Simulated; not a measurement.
System: BaMn2Sb2, space group I4/mmm.

```yaml
crystal:
  lattice:
    - [-2.26515, 2.26515, 6.47191]
    - [2.26515, -2.26515, 6.47191]
    - [2.26515, 2.26515, -6.47191]
  atoms:
    - { symbol: Ba, position: [0.00000, 0.00000, 0.00000] }
    - { symbol: Mn, position: [0.75000, 0.25000, 0.50000] }
    - { symbol: Mn, position: [0.25000, 0.75000, 0.50000] }
    - { symbol: Sb, position: [0.63623, 0.63623, 0.00000] }
    - { symbol: Sb, position: [0.36377, 0.36377, 0.00000] }
```

Method: PBEsol; plane-wave spin-polarised DFT, collinear, default PAW files, self-consistent single point. Run with cutoff 420 eV, 10×10×10 k-mesh, Fermi-Dirac occupations, smearing width 0.1 eV, initial order ferro ++, supercell matrix ([1, 0, 0], [0, 1, 0], [0, 0, 1]), start orbitals atoms, starting moments 0 3.5 3.5 0 0 μB. The run is spin-polarised. Functional: PBEsol. The cell is a computed entry of a database, at its computed volume; whether it is the phase that this substance takes at low temperature was not checked, so the results belong to this structure alone.

In doubt: warnings of the run leave room for a lower electronic state, so energies may not be the lowest and differences between runs may mislead.

Predict the site moment.

The site moments add up to 7.07 μB, near the cell's 7.57 μB; the rest lies between the atoms. Symmetry leaves 3 kinds of site among the 5 atoms, and equivalent atoms carry values of equal size. Of the site moment by atom, the largest in size is 3.57 μB, on Mn2.

Site moment by atom:

```tsv
atom	site moment (μB)
Ba1	0.04
Mn2	3.57
Mn3	3.57
Sb4	-0.05
Sb5	-0.05
```

Cost of the run (SCF, PBEsol, spin-polarised, BaMn2Sb2, 5 atoms, k-mesh 10×10×10, cutoff 420 eV): 24 s of wall time on 4 threads of Arm Neoverse V2, shared host.

[Logs and program files are shortened in this print: banners, set-up blocks, solver, clock and traceback lines can be left out without a mark of their own.]

[Logs are printed without paths, hosts, clocks, repeated set-up lines and the standing remarks that a program may print on its own settings, such as how far it seeks lower states.]

[Hosts, paths, dates, database ids (printed as entryN), source tags and the programs' standing remarks are cut or masked in the printed files.]

[Where a cell is said to come from a database of computed structures, the database is the Materials Project.]
